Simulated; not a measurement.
# Charge state 0 of Zn_S in ZnS (F-43m)

How does the lattice of ZnS (F-43m) respond to Zn_S at charge 0, and which states lie at the filling edge? The model is a cell of 54 host atoms with 1 S taken out and 1 Zn put in.

Program: an electronic-structure code. Level of theory: plane-wave PAW DFT, r2SCAN and PBEsol; relaxation and single points of a defect supercell. Results are calculated unless marked as measured.

### 1. The starting structure

The cell holds 54 atoms: 28 Zn and 26 S. Its edges and angles: a = 11.435 Å, b = 11.435 Å, c = 11.435 Å, α = 60.0°, β = 60.0°, γ = 60.0°. It derives from ZnS (space group F-43m). Nearest the centre at fractional (0.250, 0.583, 0.583): Zn10 at 0.00 Å, Zn35 at 2.33 Å, Zn17 at 2.33 Å, Zn29 at 2.33 Å, Zn33 at 2.33 Å, S16 at 3.81 Å, S12 at 3.81 Å, S52 at 3.81 Å.

Known beforehand: the electronic dielectric constant, 6.09, and the static one, 9.21, computed on the host (DFPT, PBEsol, on the r2SCAN cell), and a cell off the functional's own equilibrium shifts the ionic part.

The cell's shortest repeat is 11.4 Å.

### 2. Geometry, r2SCAN

Random displacements of about 0.05 Å break the site symmetry at the start, so that the relaxation can reach a distorted minimum if there is one. Forces are taken at one point at (¼, ¼, ¼).

The input, q0.relax/input.yaml:

```yaml
crystal:
  lattice:
    - [0.0, 8.08548368, 8.08548368]
    - [8.08548368, 0.0, 8.08548368]
    - [8.08548368, 8.08548368, 0.0]
  atoms:
    - { symbol: Zn, position: [0.0, 0.0, 0.0] }
    - { symbol: S, position: [0.25, 0.25, 0.25] }
    - { symbol: Zn, position: [0.0, 0.0, 0.33333333] }
    - { symbol: S, position: [0.25, 0.25, 0.58333333] }
    - { symbol: Zn, position: [0.0, 0.0, 0.66666667] }
    - { symbol: S, position: [0.25, 0.25, 0.91666667] }
    - { symbol: Zn, position: [0.0, 0.33333333, 0.0] }
    - { symbol: S, position: [0.25, 0.58333333, 0.25] }
    - { symbol: Zn, position: [0.0, 0.33333333, 0.33333333] }
    - { symbol: Zn, position: [0.25, 0.58333333, 0.58333333] }
    - { symbol: Zn, position: [0.0, 0.33333333, 0.66666667] }
    - { symbol: S, position: [0.25, 0.58333333, 0.91666667] }
    - { symbol: Zn, position: [0.0, 0.66666667, 0.0] }
    - { symbol: S, position: [0.25, 0.91666667, 0.25] }
    - { symbol: Zn, position: [0.0, 0.66666667, 0.33333333] }
    - { symbol: S, position: [0.25, 0.91666667, 0.58333333] }
    - { symbol: Zn, position: [0.0, 0.66666667, 0.66666667] }
    - { symbol: S, position: [0.25, 0.91666667, 0.91666667] }
    - { symbol: Zn, position: [0.33333333, 0.0, 0.0] }
    - { symbol: S, position: [0.58333333, 0.25, 0.25] }
    - { symbol: Zn, position: [0.33333333, 0.0, 0.33333333] }
    - { symbol: S, position: [0.58333333, 0.25, 0.58333333] }
    - { symbol: Zn, position: [0.33333333, 0.0, 0.66666667] }
    - { symbol: S, position: [0.58333333, 0.25, 0.91666667] }
    - { symbol: Zn, position: [0.33333333, 0.33333333, 0.0] }
    - { symbol: S, position: [0.58333333, 0.58333333, 0.25] }
    - { symbol: Zn, position: [0.33333333, 0.33333333, 0.33333333] }
    - { symbol: S, position: [0.58333333, 0.58333333, 0.58333333] }
    - { symbol: Zn, position: [0.33333333, 0.33333333, 0.66666667] }
    - { symbol: S, position: [0.58333333, 0.58333333, 0.91666667] }
    - { symbol: Zn, position: [0.33333333, 0.66666667, 0.0] }
    - { symbol: S, position: [0.58333333, 0.91666667, 0.25] }
    - { symbol: Zn, position: [0.33333333, 0.66666667, 0.33333333] }
    - { symbol: S, position: [0.58333333, 0.91666667, 0.58333333] }
    - { symbol: Zn, position: [0.33333333, 0.66666667, 0.66666667] }
    - { symbol: S, position: [0.58333333, 0.91666667, 0.91666667] }
    - { symbol: Zn, position: [0.66666667, 0.0, 0.0] }
    - { symbol: S, position: [0.91666667, 0.25, 0.25] }
    - { symbol: Zn, position: [0.66666667, 0.0, 0.33333333] }
    - { symbol: S, position: [0.91666667, 0.25, 0.58333333] }
    - { symbol: Zn, position: [0.66666667, 0.0, 0.66666667] }
    - { symbol: S, position: [0.91666667, 0.25, 0.91666667] }
    - { symbol: Zn, position: [0.66666667, 0.33333333, 0.0] }
    - { symbol: S, position: [0.91666667, 0.58333333, 0.25] }
    - { symbol: Zn, position: [0.66666667, 0.33333333, 0.33333333] }
    - { symbol: S, position: [0.91666667, 0.58333333, 0.58333333] }
    - { symbol: Zn, position: [0.66666667, 0.33333333, 0.66666667] }
    - { symbol: S, position: [0.91666667, 0.58333333, 0.91666667] }
    - { symbol: Zn, position: [0.66666667, 0.66666667, 0.0] }
    - { symbol: S, position: [0.91666667, 0.91666667, 0.25] }
    - { symbol: Zn, position: [0.66666667, 0.66666667, 0.33333333] }
    - { symbol: S, position: [0.91666667, 0.91666667, 0.58333333] }
    - { symbol: Zn, position: [0.66666667, 0.66666667, 0.66666667] }
    - { symbol: S, position: [0.91666667, 0.91666667, 0.91666667] }
  host:
    repeats: [3, 3, 3]
    atoms:
      - { symbol: Zn, position: [0.0, 0.0, 0.0] }
      - { symbol: S, position: [0.75, 0.75, 0.75] }
basis:
  ecutwfc: 500
  xc_grid: 2
hamiltonian:
  xc: r2scan
  pseudopotentials: { kind: paw, paw: { folder: soft_1 } }
kpoints:
  mp_grid: { grid: [1, 1, 1], shift: [0.25, 0.25, 0.25] }
scf:
  occupations: { method: fixed }
  max_iter: 80
output:
  forces: true
  charged_corrections:
    epsilon: 6.09
    static_epsilon: 9.21
    defect_position: [0.25, 0.583333, 0.583333]
relax:
  f_tol: 0.02
  max_steps: 80
  random_displacement: { amplitude: 0.05, seed: 5135 }
checkpoint:
  write: "../q0.relax.run"
  compress: false
  write_wavefunctions: true
  write_every: 100000
```

The run is started by

```console
dft run input.yaml --threads 4 --pin off --max-ram 15073MiB --backend cpu --events-out ev --progress --plain --runs-dir out
```

Numbers of over 12 decimals in the logs are rounded to 6 here.

The program printed:

```text
[... repeated set-up lines and file paths are left out, and long positions are rounded to six places ...]
Engine: dft, aarch64-unknown-linux-gnu
Pseudopotentials: kind: paw
Pseudopotential: Zn, paw, valence charge 12, recommended cutoff 500 eV (meta_gga), soft_1/Zn.paw
Pseudopotential: S, paw, valence charge 6, recommended cutoff 500 eV (meta_gga), soft_1/S.paw
Functional definition: r2SCAN
  parameter k0 = 0.174
  parameter k1 = 0.065
  parameter a1 = 4.9479
  exchange = r2scan_x(k0 = k0, k1 = k1, a1 = a1)
  correlation = r2scan_c
Crystal: 54 atoms, lattice volume = 1057.178 Å³
Basis set: ecut = 500 eV, 26813 PW (Γ), exchange–correlation on 180×180×180 points (8 copies of the dense FFT grid, shifted against one another)
Bands: 300, of which v1, the nominal top of the filled ones, is band 246 counted from 1 (245 counted from 0)
Symmetry: 1 space group operations
k-points: 1
Non-local potential: Zn, projectors of the file, l = 0: 2, l = 1: 2, l = 2: 3, l = 3: 1
Non-local potential: S, projectors of the file, l = 0: 2, l = 1: 2, l = 2: 1
PAW form: soft (Blöchl's): semilocal exchange-correlation on the pseudo side does not see the compensation charge
PAW frozen core: Zn, regenerated for the run's functional (the file was generated under x = pbe(κ = 0.804, μ = 0.219515), c = pbe(β = 0.066725))
PAW frozen core: S, regenerated for the run's functional (the file was generated under x = pbe(κ = 0.804, μ = 0.219515), c = pbe(β = 0.066725))
PAW one-centre angular grid: Zn, 590 points (default); XC on 160 Gauss nodes
PAW one-centre angular grid: S, 302 points (default); XC on 160 Gauss nodes
Initial density: superposition of atomic densities (chi_scale 0.1, normalization cell, long waves kept (reshape's long-wave potential 0.32 eV rms))
Initial wavefunctions: pseudopotential atomic-orbital guess
Functional: x = r2scan, c = r2scan; τ floored in thin density (d = 2e-4 eV/Å³)
SCF iter   1: F=—  HF=-116716.578189 eV  |F-HF|=—  |Δ(HF+E_count)|=         —  Δρ=5.21e-2  dr2=2.16e1  dr2_τ=3.90e-1  ethr=3.10e-3  ⟨swp⟩=5.0  Hψ=1092  notcnv=0  defer=52
preconditioner: auto → Resta (q_TF=auto, 2.402 Å⁻¹)  ε∞=5.6  [insulator: Δε(μ)=0.211 eV  Ē_g=11.826 eV  n_scr=258 (ndim 8)  ℏωp=25.3 eV  f_vac=0.000  ε∞_Penn≈5.6]
SCF iter   2: F=—  HF=-116714.096678 eV  |F-HF|=—  |Δ(HF+E_count)|=    2.48e0  Δρ=1.89e-2  dr2=4.47e0  dr2_τ=4.42e-2  ethr=3.10e-3  ⟨swp⟩=3.0  Hψ=552  notcnv=0  defer=52
SCF iter   3: F=—  HF=-116714.222224 eV  |F-HF|=—  |Δ(HF+E_count)|=   1.26e-1  Δρ=1.61e-2  dr2=3.81e0  dr2_τ=3.62e-2  ethr=9.08e-4  ⟨swp⟩=3.0  Hψ=474  notcnv=0  defer=52
SCF iter   4: F=—  HF=-116714.049624 eV  |F-HF|=—  |Δ(HF+E_count)|=   1.73e-1  Δρ=6.87e-3  dr2=1.05e0  dr2_τ=2.66e-2  ethr=7.74e-4  ⟨swp⟩=3.0  Hψ=550  notcnv=0  defer=52
SCF iter   5: F=—  HF=-116713.981423 eV  |F-HF|=—  |Δ(HF+E_count)|=   6.82e-2  Δρ=4.57e-3  dr2=4.42e-1  dr2_τ=3.14e-3  ethr=2.12e-4  ⟨swp⟩=3.0  Hψ=339  notcnv=0  defer=52
SCF iter   6: F=—  HF=-116714.026699 eV  |F-HF|=—  |Δ(HF+E_count)|=   4.53e-2  Δρ=8.43e-3  dr2=2.02e0  dr2_τ=1.60e-2  ethr=8.99e-5  ⟨swp⟩=3.0  Hψ=551  notcnv=0  defer=52  recentre
SCF iter   7: F=—  HF=-116713.969609 eV  |F-HF|=—  |Δ(HF+E_count)|=   5.71e-2  Δρ=2.72e-3  dr2=2.07e-1  dr2_τ=1.27e-3  ethr=8.99e-5  ⟨swp⟩=2.0  Hψ=471  notcnv=0  defer=52
SCF iter   8: F=—  HF=-116713.963733 eV  |F-HF|=—  |Δ(HF+E_count)|=   5.88e-3  Δρ=2.47e-3  dr2=1.81e-1  dr2_τ=1.11e-3  ethr=4.21e-5  ⟨swp⟩=2.0  Hψ=252  notcnv=0  defer=52
SCF iter   9: F=—  HF=-116713.981167 eV  |F-HF|=—  |Δ(HF+E_count)|=   1.74e-2  Δρ=7.25e-3  dr2=1.62e0  dr2_τ=1.01e-2  ethr=3.68e-5  ⟨swp⟩=2.0  Hψ=253  notcnv=0  defer=51  recentre
SCF iter  10: F=—  HF=-116713.969298 eV  |F-HF|=—  |Δ(HF+E_count)|=   1.19e-2  Δρ=2.88e-3  dr2=2.56e-1  dr2_τ=1.58e-3  ethr=3.68e-5  ⟨swp⟩=2.0  Hψ=253  notcnv=0  defer=51
SCF iter  11: F=—  HF=-116713.963868 eV  |F-HF|=—  |Δ(HF+E_count)|=   5.43e-3  Δρ=2.14e-3  dr2=1.39e-1  dr2_τ=8.40e-4  ethr=3.68e-5  ⟨swp⟩=1.0  Hψ=250  notcnv=0  defer=50
SCF iter  12: F=—  HF=-116713.962674 eV  |F-HF|=—  |Δ(HF+E_count)|=   1.19e-3  Δρ=2.02e-3  dr2=1.26e-1  dr2_τ=7.82e-4  ethr=2.82e-5  ⟨swp⟩=1.0  Hψ=250  notcnv=0  defer=50
SCF iter  13: F=—  HF=-116713.960974 eV  |F-HF|=—  |Δ(HF+E_count)|=   1.70e-3  Δρ=9.32e-4  dr2=2.38e-2  dr2_τ=1.21e-4  ethr=2.55e-5  ⟨swp⟩=1.0  Hψ=250  notcnv=0  defer=50
SCF iter  14: F=—  HF=-116713.965630 eV  |F-HF|=—  |Δ(HF+E_count)|=   4.66e-3  Δρ=2.94e-3  dr2=2.66e-1  dr2_τ=1.58e-3  ethr=4.84e-6  ⟨swp⟩=2.0  Hψ=253  notcnv=0  defer=50  recentre
SCF iter  15: F=—  HF=-116713.960800 eV  |F-HF|=—  |Δ(HF+E_count)|=   4.83e-3  Δρ=1.24e-3  dr2=4.70e-2  dr2_τ=2.93e-4  ethr=4.84e-6  ⟨swp⟩=2.0  Hψ=330  notcnv=0  defer=50
SCF iter  16: F=—  HF=-116713.960765 eV  |F-HF|=—  |Δ(HF+E_count)|=   3.50e-5  Δρ=1.32e-3  dr2=5.16e-2  dr2_τ=3.01e-4  ethr=4.84e-6  ⟨swp⟩=2.0  Hψ=253  notcnv=0  defer=50
SCF iter  17: F=—  HF=-116713.960516 eV  |F-HF|=—  |Δ(HF+E_count)|=   2.49e-4  Δρ=1.24e-3  dr2=4.16e-2  dr2_τ=2.14e-4  ethr=4.84e-6  ⟨swp⟩=1.0  Hψ=250  notcnv=0  defer=50
SCF iter  18: F=—  HF=-116713.960325 eV  |F-HF|=—  |Δ(HF+E_count)|=   1.91e-4  Δρ=7.16e-4  dr2=1.55e-2  dr2_τ=6.42e-5  ethr=4.84e-6  ⟨swp⟩=1.0  Hψ=250  notcnv=0  defer=50
SCF iter  19: F=—  HF=-116713.960599 eV  |F-HF|=—  |Δ(HF+E_count)|=   2.74e-4  Δρ=1.33e-3  dr2=5.51e-2  dr2_τ=3.79e-4  ethr=3.15e-6  ⟨swp⟩=1.0  Hψ=250  notcnv=0  defer=50  recentre
SCF iter  20: F=—  HF=-116713.960343 eV  |F-HF|=—  |Δ(HF+E_count)|=   2.55e-4  Δρ=5.51e-4  dr2=9.31e-3  dr2_τ=9.04e-5  ethr=3.15e-6  ⟨swp⟩=1.0  Hψ=250  notcnv=0  defer=50
SCF iter  21: F=—  HF=-116713.961011 eV  |F-HF|=—  |Δ(HF+E_count)|=   6.67e-4  Δρ=5.95e-4  dr2=1.10e-2  dr2_τ=2.37e-5  ethr=1.89e-6  ⟨swp⟩=1.0  Hψ=250  notcnv=0  defer=50
SCF iter  22: F=—  HF=-116713.960997 eV  |F-HF|=—  |Δ(HF+E_count)|=   1.33e-5  Δρ=2.75e-4  dr2=2.03e-3  dr2_τ=1.76e-5  ethr=1.89e-6  ⟨swp⟩=1.0  Hψ=250  notcnv=0  defer=50
SCF iter  23: F=—  HF=-116713.961006 eV  |F-HF|=—  |Δ(HF+E_count)|=   8.88e-6  Δρ=3.24e-4  dr2=2.99e-3  dr2_τ=1.22e-5  ethr=4.13e-7  ⟨swp⟩=1.0  Hψ=250  notcnv=0  defer=50
SCF iter  24: F=—  HF=-116713.960999 eV  |F-HF|=—  |Δ(HF+E_count)|=   6.84e-6  Δρ=1.78e-4  dr2=9.44e-4  dr2_τ=8.84e-6  ethr=4.13e-7  ⟨swp⟩=1.0  Hψ=250  notcnv=0  defer=50
SCF iter  25: F=—  HF=-116713.961003 eV  |F-HF|=—  |Δ(HF+E_count)|=   3.66e-6  Δρ=2.57e-4  dr2=1.93e-3  dr2_τ=5.95e-6  ethr=1.92e-7  ⟨swp⟩=1.0  Hψ=250  notcnv=0  defer=50
SCF iter  26: F=—  HF=-116713.960997 eV  |F-HF|=—  |Δ(HF+E_count)|=   5.82e-6  Δρ=4.52e-5  dr2=5.68e-5  dr2_τ=1.42e-7  ethr=1.92e-7  ⟨swp⟩=1.0  Hψ=250  notcnv=0  defer=50
[...]
relax step   1: F+E_penalty+E_count = -116713.96099704 eV  Δ(F+E_penalty+E_count) = +0.000e0 eV  max|allowed force component| = 9.939e-1 eV/Å  Δτ_max = 0.0000 Å  (30 SCF iters, dr2 threshold 1.00e-5 eV, accepted)
[... the SCF cycles and remarks between the steps are left out from here to the last step ...]
relax step   2: F+E_penalty+E_count = -116714.76133848 eV  Δ(F+E_penalty+E_count) = -8.003e-1 eV  max|allowed force component| = 7.073e-1 eV/Å  Δτ_max = 0.1158 Å  (8 SCF iters, dr2 threshold 6.17e-5 eV, accepted)
relax step   3: F+E_penalty+E_count = -116715.20086528 eV  Δ(F+E_penalty+E_count) = -4.395e-1 eV  max|allowed force component| = 3.989e-1 eV/Å  Δτ_max = 0.1961 Å  (8 SCF iters, dr2 threshold 3.13e-5 eV, accepted)
relax step   4: F+E_penalty+E_count = -116715.29679936 eV  Δ(F+E_penalty+E_count) = -9.593e-2 eV  max|allowed force component| = 3.101e-1 eV/Å  Δτ_max = 0.0544 Å  (6 SCF iters, dr2 threshold 5.06e-5 eV, accepted)
relax step   5: F+E_penalty+E_count = -116715.38791519 eV  Δ(F+E_penalty+E_count) = -9.112e-2 eV  max|allowed force component| = 1.499e-1 eV/Å  Δτ_max = 0.1317 Å  (6 SCF iters, dr2 threshold 3.06e-5 eV, accepted)
relax step   6: F+E_penalty+E_count = -116715.41595242 eV  Δ(F+E_penalty+E_count) = -2.804e-2 eV  max|allowed force component| = 1.368e-1 eV/Å  Δτ_max = 0.0786 Å  (6 SCF iters, dr2 threshold 5.26e-6 eV, accepted)
relax step   7: F+E_penalty+E_count = -116715.43797078 eV  Δ(F+E_penalty+E_count) = -2.202e-2 eV  max|allowed force component| = 7.974e-2 eV/Å  Δτ_max = 0.1188 Å  (7 SCF iters, dr2 threshold 4.38e-6 eV, accepted)
relax step   8: F+E_penalty+E_count = -116715.44396875 eV  Δ(F+E_penalty+E_count) = -5.998e-3 eV  max|allowed force component| = 5.249e-2 eV/Å  Δτ_max = 0.0220 Å  (6 SCF iters, dr2 threshold 2.16e-6 eV, accepted)
relax step   9: F+E_penalty+E_count = -116715.41844302 eV  Δ(F+E_penalty+E_count) = +2.553e-2 eV  max|allowed force component| = 1.531e-1 eV/Å  Δτ_max = 0.1797 Å  (9 SCF iters, dr2 threshold 9.35e-7 eV, rejected (line search))
relax step  10: F+E_penalty+E_count = -116715.44787405 eV  Δ(F+E_penalty+E_count) = -3.905e-3 eV  max|allowed force component| = 2.483e-2 eV/Å  Δτ_max = 0.0609 Å  (9 SCF iters, accepted)
SCF iter   1: F=—  HF=-116715.440438 eV  |F-HF|=—  |Δ(HF+E_count)|=         —  Δρ=4.95e-4  dr2=2.07e-3  dr2_τ=7.25e-3  ethr=3.11e-6  ⟨swp⟩=6.0  Hψ=769  notcnv=0  defer=52
SCF iter   2: F=—  HF=-116715.447633 eV  |F-HF|=—  |Δ(HF+E_count)|=   7.19e-3  Δρ=2.49e-4  dr2=2.56e-4  dr2_τ=1.12e-5  ethr=4.21e-7  ⟨swp⟩=3.0  Hψ=645  notcnv=0  defer=52
SCF iter   3: F=—  HF=-116715.447720 eV  |F-HF|=—  |Δ(HF+E_count)|=   8.74e-5  Δρ=1.02e-4  dr2=5.47e-5  dr2_τ=1.26e-6  ethr=5.21e-8  ⟨swp⟩=2.0  Hψ=470  notcnv=0  defer=51
SCF iter   4: F=—  HF=-116715.448405 eV  |F-HF|=—  |Δ(HF+E_count)|=   6.85e-4  Δρ=4.90e-5  dr2=1.50e-5  dr2_τ=1.40e-7  ethr=1.11e-8  ⟨swp⟩=2.0  Hψ=487  notcnv=0  defer=49
SCF iter   5: F=—  HF=-116715.448399 eV  |F-HF|=—  |Δ(HF+E_count)|=   5.67e-6  Δρ=1.19e-5  dr2=2.31e-6  dr2_τ=2.07e-8  ethr=3.04e-9  ⟨swp⟩=2.0  Hψ=471  notcnv=0  defer=49
SCF iter   6: F=-116715.448400 eV  HF=-116715.448400 eV  |F-HF|=1.48e-8  |Δ(HF+E_count)|=   1.45e-7  Δρ=2.68e-6  dr2=8.65e-8  dr2_τ=1.54e-9  ethr=2.03e-11  ⟨swp⟩=4.0  Hψ=1453  notcnv=0
SCF 11 converged in 6 iterations: F = -116715.448400 eV  dr2 = 8.65e-8
relax step  11: F+E_penalty+E_count = -116715.44839962 eV  Δ(F+E_penalty+E_count) = -5.256e-4 eV  max|allowed force component| = 1.683e-2 eV/Å  Δτ_max = 0.0128 Å  (6 SCF iters, accepted)
NSCF: frozen V_eff on 1 k-points
the band table was solved once a step of the walk had ended and its energy, with any forces and stress, was formed, with the checks that follow a solve (1320 applications of the Hamiltonian). They found nothing against the state; [...]
iter 1 solved again at ethr=1.76e-11 eV; its pass at ethr=3.10e-3 eV (dr2=8.64e-8 eV) is discarded
SCF iter   1: F=—  HF=-116715.448400 eV  |F-HF|=—  |Δ(HF+E_count)|=         —  Δρ=2.68e-6  dr2=8.65e-8  dr2_τ=1.54e-9  ethr=1.76e-11  ⟨swp⟩=1.0  Hψ=832  notcnv=0
SCF iter   2: F=-116715.448400 eV  HF=-116715.448400 eV  |F-HF|=1.57e-9  |Δ(HF+E_count)|=   7.19e-9  Δρ=1.27e-6  dr2=3.27e-8  dr2_τ=2.92e-10  ethr=1.76e-11  ⟨swp⟩=4.0  Hψ=977  notcnv=0
SCF 12 converged in 2 iterations: F = -116715.448400 eV  dr2 = 3.27e-8
NSCF: frozen V_eff on 1 k-points
the band table was solved once a step of the walk had ended and its energy, with any forces and stress, was formed, with the checks that follow a solve (921 applications of the Hamiltonian). They found nothing against the state; [...]
SCF converged after 2 iterations
Free energy (F): -116715.448400 eV
Harris-Foulkes:  -116715.448400 eV  (|F-HF|=1.57e-9)
Internal energy: -116715.448400 eV  (E = F + TS)
E sigma→0 (E₀):  -116715.448400 eV
Fermi energy:    6.953501 eV
--- Per-component energies (eV) ---
  E_band       = -24.807944
  E_kinetic    = 6849.146428
  E_local      = -63398.418469  (includes V_loc(G=0)·N_el)
  E_nonlocal   = 24024.011355
  E_hartree    = 24271.636312
  E_xc         = -4142.214906
  E_vxc        = -3755.245803  (∫ρ·V_xc dr)
  E_paw        = -69694.140286  (= ΣΔE_a)
  E_vpaw       = -12470.434753  (= ΣTr[D̂ρ^β])
  E_aug_tail   = 0.002012  (compensation charges beyond the density's cutoff)
  E_vtau       = 182.859223  (kinetic-family band-sum trace: ∫τ·v_τ [+ j·A + Jᵃ·Aᵃ] dr)
  E_ewald      = -34617.503640
  E_core_change = -7.967207  (= ΣΔE_core)
  E_smearing   = -0.000000  (= −TS)
  E_closure    = 0.000000  (closes the sum)
  Σ components = -116715.448400   (vs F -116715.448400, Δ=0.00e0)
--- Forces (eV/Å), atoms counted from 1 ---
  atom   1  Zn     0.00025636    -0.00100417     0.00314907
  atom   2  S      0.00073935    -0.00135879    -0.00397758
  [... 7 atoms left out ...]
  atom  10  Zn     0.00978097     0.01053261    -0.00354262
  [... 1 atom left out ...]
  atom  12  S     -0.00180958    -0.00306473     0.00885464
  [... 3 atoms left out ...]
  atom  16  S      0.00744465     0.00587386     0.00337002
  atom  17  Zn    -0.01683256    -0.00714651    -0.00657482
  [... 10 atoms left out ...]
  atom  28  S      0.00621380     0.00896118     0.00074552
  atom  29  Zn    -0.00497351    -0.01433193    -0.00697666
  [... 3 atoms left out ...]
  atom  33  Zn    -0.00779204    -0.01094496     0.00845930
  [... 1 atom left out ...]
  atom  35  Zn    -0.00350057    -0.00259096    -0.01079035
  [... 12 atoms left out ...]
  atom  48  S      0.00665646     0.00311119    -0.00400939
  [... 3 atoms left out ...]
  atom  52  S      0.00494730    -0.00099081    -0.00764913
  [... 2 atoms left out ...]
  max |Σ_I F_I| component: 2.37e-4 eV/Å
--- Band table (eV) ---
  k-point 0: bands = ["-8.0363", "-7.6710", "-7.4998", "-7.4586", [... 292 left out ...] "12.8226", "12.8621", "12.9082", "12.9485"]
--- Relaxed structure (11 steps of the walk, 10 accepted, 0 SCFs on fresh bases) ---
  F+E_penalty+E_count = -116715.44839962 eV   max|allowed force component| = 1.683e-2 eV/Å
  atoms:
    - { symbol: Zn, position: [-0.000375, -0.002012, 0.000951] }
    - { symbol: S, position: [0.249677, 0.262115, 0.243475] }
    [... 7 atoms left out ...]
    - { symbol: Zn, position: [0.258882, 0.591793, 0.581373] }
    [... 1 atom left out ...]
    - { symbol: S, position: [0.259228, 0.592008, 0.896594] }
    [... 3 atoms left out ...]
    - { symbol: S, position: [0.249644, 0.933767, 0.576252] }
    - { symbol: Zn, position: [0.013471, 0.602783, 0.687518] }
    [... 10 atoms left out ...]
    - { symbol: S, position: [0.600934, 0.582468, 0.576238] }
    - { symbol: Zn, position: [0.270010, 0.346326, 0.687473] }
    [... 3 atoms left out ...]
    - { symbol: Zn, position: [0.355185, 0.688008, 0.316073] }
    [... 1 atom left out ...]
    - { symbol: Zn, position: [0.359409, 0.692252, 0.627580] }
    [... 12 atoms left out ...]
    - { symbol: S, position: [0.915707, 0.574937, 0.927838] }
    [... 3 atoms left out ...]
    - { symbol: S, position: [0.925833, 0.888426, 0.592816] }
    [... 2 atoms left out ...]
```

It took 5.1 min on 4 threads of Arm Neoverse V2, shared host; peak memory 2.8 GiB.

Relaxation path:

| step | energy less that of the first step (eV) | largest force component (eV/Å) |
| --- | --- | --- |
| 1 | 0.0000 | 0.9939 |
| 2 | -0.8003 | 0.7073 |
| 3 | -1.2399 | 0.3989 |
| 4 | -1.3358 | 0.3101 |
| 5 | -1.4269 | 0.1499 |
| 6 | -1.4550 | 0.1368 |
| 7 | -1.4770 | 0.0797 |
| 8 | -1.4830 | 0.0525 |
| 9 | -1.4574 | 0.1531 |
| 10 | -1.4869 | 0.0248 |
| 11 | -1.4874 | 0.0168 |

Relaxation step 9 was tried and not accepted.

The atoms that moved most (Å, from the sites as typed, ahead of the random displacement, the mean shift of all atoms taken out):

| atom | dx | dy | dz | length |
| --- | --- | --- | --- | --- |
| Zn17 | -0.346 | 0.275 | -0.407 | 0.601 |
| Zn29 | 0.275 | -0.347 | -0.407 | 0.601 |
| Zn35 | -0.108 | -0.108 | 0.418 | 0.445 |
| Zn33 | 0.035 | 0.034 | 0.350 | 0.353 |
| S22 | 0.147 | -0.151 | -0.154 | 0.261 |
| S52 | -0.150 | 0.148 | -0.154 | 0.261 |
| Zn11 | -0.080 | -0.080 | -0.174 | 0.208 |
| S8 | 0.108 | 0.109 | 0.118 | 0.194 |

The largest force component ends at 0.0168 eV/Å, within the tolerance of 0.02 eV/Å. The energy fell by 1.49 eV, counted from the randomly displaced start.

Neighbours of Zn10 at the end:

| atom | distance (Å) |
| --- | --- |
| Zn35 | 2.336 |
| Zn17 | 2.399 |
| Zn29 | 2.400 |
| Zn33 | 2.482 |
| S12 | 3.608 |
| S52 | 3.613 |
| S22 | 3.614 |
| S8 | 3.734 |

(Continued in part 2 of 2.)

[Logs are printed without paths, hosts, clocks, repeated set-up lines and the standing remarks that a program may print on its own settings, such as how far it seeks lower states.]

[Hosts, paths, dates, database ids (printed as entryN), source tags and the programs' standing remarks are cut or masked in the printed files.]

[A defect's name tells the site on which it was built; relaxed atoms can leave that site.]

[For some hosts the program warned that the k-mesh of the response run may be too coarse for force constants and the static dielectric constant; such warnings are not shown here.]
